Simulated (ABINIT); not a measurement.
# SiC (F-43m): a self-consistent loop beyond G0W0, cycle by cycle, part 4 of 4

Aim: iterate the self-energy on SiC (F-43m) and follow the gap from cycle to cycle.

ABINIT 10.8.3; PBE and many-body steps on it, plane waves. Known limits of the many-body steps: not at the basis limit.

So far. Step 17 (QSGW, cycle 5): Against the cycle before, the gap moves by +0.015 eV.

**19. Screening, 6×6×6 mesh, 99 bands, screening to 217.7 eV**

This step: RPA screening on PBE from quasiparticle energies and orbitals, plane waves, norm-conserving pseudopotentials.

Contents of run.abi:

```
acell 3*1.0 Angstrom
rprim 
  -0.000000000000 2.179000000000 2.179000000000
  2.179000000000 0.000000000000 2.179000000000
  2.179000000000 2.179000000000 -0.000000000000
ntypat 2
znucl 14 6
natom 2
typat 1 2
xred 
  0.000000000000 0.000000000000 0.000000000000
  0.250000000000 0.250000000000 0.250000000000
pp_dirpath "pseudos"
pseudos "Si.upf, C.upf"
ecut 37
ngkpt 6 6 6
nshiftk 1
shiftk 0 0 0
kptopt 1
chksymbreak 0
istwfk *1
occopt 1
irdwfk 1
optdriver 3
nband 99
ecuteps 8
inclvkb 2
awtr 1
symchi 1
irdqps 1
gwcalctyp 28
nqptdm 15
qptdm 
  0.1666666667 0.0000000000 0.0000000000
  0.3333333333 0.0000000000 0.0000000000
  0.5000000000 0.0000000000 0.0000000000
  0.1666666667 0.1666666667 0.0000000000
  0.3333333333 0.1666666667 0.0000000000
  0.5000000000 0.1666666667 0.0000000000
  -0.3333333333 0.1666666667 0.0000000000
  -0.1666666667 0.1666666667 0.0000000000
  0.3333333333 0.3333333333 0.0000000000
  0.5000000000 0.3333333333 0.0000000000
  -0.3333333333 0.3333333333 0.0000000000
  0.5000000000 0.5000000000 0.0000000000
  0.5000000000 0.3333333333 0.1666666667
  -0.3333333333 0.3333333333 0.1666666667
  -0.3333333333 0.5000000000 0.1666666667
indata_prefix "in"
outdata_prefix "out"
tmpdata_prefix "tmp"
```

Contents of mrgscr.stdin:

```
2
merged
q0_SCR
out_SCR
1
```

Started as:

```console
OMP_NUM_THREADS=1 mpirun -n 8 abinit run.abi > log; mrgscr < mrgscr.stdin
```

Log:

```text
.Version 10.8.3 of ABINIT. v10.8.2 released Aug 2026.

 Symmetries : space group F-4 3 m (#216); Bravais cF (face-center cubic)
[... echo of the input left out ...]
== DATASET  1 ==================================================================
-   mpi_nproc: 8, omp_nthreads: 1 (-1 if OMP is not activated)

--- !DatasetInfo
iteration_state: {dtset: 1, }
dimensions: {natom: 2, nkpt: 16, mband: 99, nsppol: 1, nspinor: 1, nspden: 1, mpw: 1524, }
cutoff_energies: {ecut:  37.0, pawecutdg:  -1.0, }
[...]
q-point number  1        q = ( 0.166667, 0.000000, 0.000000) [r.l.u.]
--------------------------------------------------------------------------------
[... chi0 elements left out ...]
  Average fulfillment of the sum rule on Im[epsilon] for q-point    2 :    108.87  [%]

--------------------------------------------------------------------------------
  q-point number  2        q = ( 0.333333, 0.000000, 0.000000) [r.l.u.]
--------------------------------------------------------------------------------
[... chi0 elements left out ...]
  Average fulfillment of the sum rule on Im[epsilon] for q-point    3 :    103.01  [%]

 [... 13 further q-points ...]
```

It took 17 s on 8 MPI ranks of AMD EPYC 7R43, shared host; peak memory 1.1 GiB.

Numbers from this step:

| Property | Result |
| --- | --- |
| plasma frequency | 23.09 eV |
| plane waves in the screening matrix | 169 |

This screening reads the quasiparticle levels of the cycle before.

**20. QSGW, cycle 6**

This step: QSGW on PBE, plane waves, norm-conserving pseudopotentials.

run.abi, as its differences from that of step 19:

```diff
@@ -23,12 +23,10 @@
 irdwfk 1
-optdriver 3
+optdriver 4
 nband 99
-ecuteps 8
-inclvkb 2
-awtr 1
-symchi 1
-irdqps 1
 gwcalctyp 28
-nqptdm 15
-qptdm 
+ecutsigx 37
+symsigma 0
+nkptgw 16
+kptgw 
+  0.0000000000 0.0000000000 0.0000000000
   0.1666666667 0.0000000000 0.0000000000
@@ -48,2 +46,24 @@
   -0.3333333333 0.5000000000 0.1666666667
+bdgw 
+  1 14
+  1 14
+  1 14
+  1 14
+  1 14
+  1 14
+  1 14
+  1 14
+  1 14
+  1 14
+  1 14
+  1 14
+  1 14
+  1 14
+  1 14
+  1 14
+ecuteps 8
+irdscr 1
+ppmodel 1
+irdqps 1
+rhoqpmix 0.3
 indata_prefix "in"
```

Started as:

```console
OMP_NUM_THREADS=1 mpirun -n 8 abinit run.abi > log
```

Log:

```text
.Version 10.8.3 of ABINIT. v10.8.2 released Aug 2026.

 Symmetries : space group F-4 3 m (#216); Bravais cF (face-center cubic)
[... echo of the input left out ...]
== DATASET  1 ==================================================================
-   mpi_nproc: 8, omp_nthreads: 1 (-1 if OMP is not activated)

--- !DatasetInfo
iteration_state: {dtset: 1, }
dimensions: {natom: 2, nkpt: 16, mband: 99, nsppol: 1, nspinor: 1, nspden: 1, mpw: 1524, }
cutoff_energies: {ecut:  37.0, pawecutdg:  -1.0, }
[...]
.  kptgw no:  3; Maximum DeltaE = (   0.014  -0.016) for band index: 13
[...]
.  kptgw no: 15; Maximum DeltaE = (   0.101  -0.001) for band index: 14
.  kptgw no: 16; Maximum DeltaE = (   0.115  -0.012) for band index: 14

== END DATASET(S) ==============================================================
================================================================================

 -outvars: echo values of variables after computation  --------
           etotal      0.0000000000E+00
            nband          99
             nkpt          16
          spgroup         216
 [... the other variables as echoed above ...]

 Calculation completed.
```

Elapsed: 6 min, on 8 MPI ranks; peak memory 2 GiB; 48 min of CPU time.

This step gave:

```
quasiparticle gap on the mesh                         : 2.567 eV
gap of the density functional on the mesh             : 1.361 eV
k of the valence top                                  : 0, 0, 0
k of the conduction bottom                            : 0.5, 0.5, 0
least direct quasiparticle gap on the computed points : 6.144 eV
```

Against the cycle before, the gap moves by −0.010 eV.

**21. The runs together**

Times are wall times on 8 MPI ranks of AMD EPYC 7R43, shared host, good to a factor of about two. A run's time includes the screening step that it read.

| run | mesh | bands | screening cutoff (eV) | DFT gap (eV) | gap on the mesh (eV) | direct (eV) | ε∞ used | time |
| --- | --- | --- | --- | --- | --- | --- | --- | --- |
| G0W0 | 6×6×6 | 99 | 217.7 | 1.361 | 2.086 | 5.586 | 7.08 | 53 s |
| QSGW, cycle 1 | 6×6×6 | 99 | 217.7 | 1.361 | 2.276 | 5.873 | 7.08 | 8.8 min |
| QSGW, cycle 2 | 6×6×6 | 99 | 217.7 | 1.361 | 2.374 | 5.987 | 6.18 | 8.3 min |
| QSGW, cycle 3 | 6×6×6 | 99 | 217.7 | 1.361 | 2.504 | 6.090 | 6.11 | 8.6 min |
| QSGW, cycle 4 | 6×6×6 | 99 | 217.7 | 1.361 | 2.562 | 6.135 | 6.05 | 7.3 min |
| QSGW, cycle 5 | 6×6×6 | 99 | 217.7 | 1.361 | 2.577 | 6.150 | 6.03 | 6.3 min |
| QSGW, cycle 6 | 6×6×6 | 99 | 217.7 | 1.361 | 2.567 | 6.144 | 6.02 | 6.4 min |

**22. Outcome**

```
G0W0          : 2.086 eV
QSGW, cycle 1 : 2.276 eV
QSGW, cycle 2 : 2.374 eV
QSGW, cycle 3 : 2.504 eV
QSGW, cycle 4 : 2.562 eV
QSGW, cycle 5 : 2.577 eV
QSGW, cycle 6 : 2.567 eV
known limits  : not at the basis limit
```

**Reading.** Only the bands that the input lists are updated; the others, empty or deep, keep the functional's energies or take a rigid shift. QSGW ends at 2.57 eV, +0.48 eV from G0W0, after 6 cycles that took 45 min beside the first screening; the last moved the gap by 0.010 eV. Against experiment, by QSGW, cycle 6: the gap of 2.57 eV lies +0.17 eV from the measured 2.4 eV (indirect, 2018); the gap of 2.57 eV lies +0.18 eV from the measured 2.39 eV (kind not stated, quoted 2020). These are gaps on the mesh, at modest bands and cutoff. The calculation has static nuclei and no excitons; a measured gap holds zero-point and thermal motion, which mostly lowers it. Bands and cutoff are finite, so the gap is not at the basis limit. The miss can reach some tenths of an eV and take either sign; the mesh is an error of its own. In the updated screening the q = 0 part is built from Kohn-Sham bands under a rigid shift, the other q from the quasiparticle levels.

[Paths, hosts, dates, memory and timing lines, banners, echoed tables and standing remarks are left out of the program output.]

[Logs are printed without paths, hosts, clocks, repeated set-up lines and the standing remarks that a program may print on its own settings, such as how far it seeks lower states.]

[Runs of the session that timed out or met a known fault of the program may be left out.]

[Hosts, paths, dates, database ids (printed as entryN), source tags and the programs' standing remarks are cut or masked in the printed files.]

[G0W0 gaps are taken among the corrected bands and points alone; a level outside them can change the order at an edge.]

[Where the unnamed code stands beside ABINIT at settings called matched, ABINIT's density can come from a denser mesh and the files from another edition; pairs whose starting gaps differed by over 0.03 eV were left out, so agreement reads better than it is.]
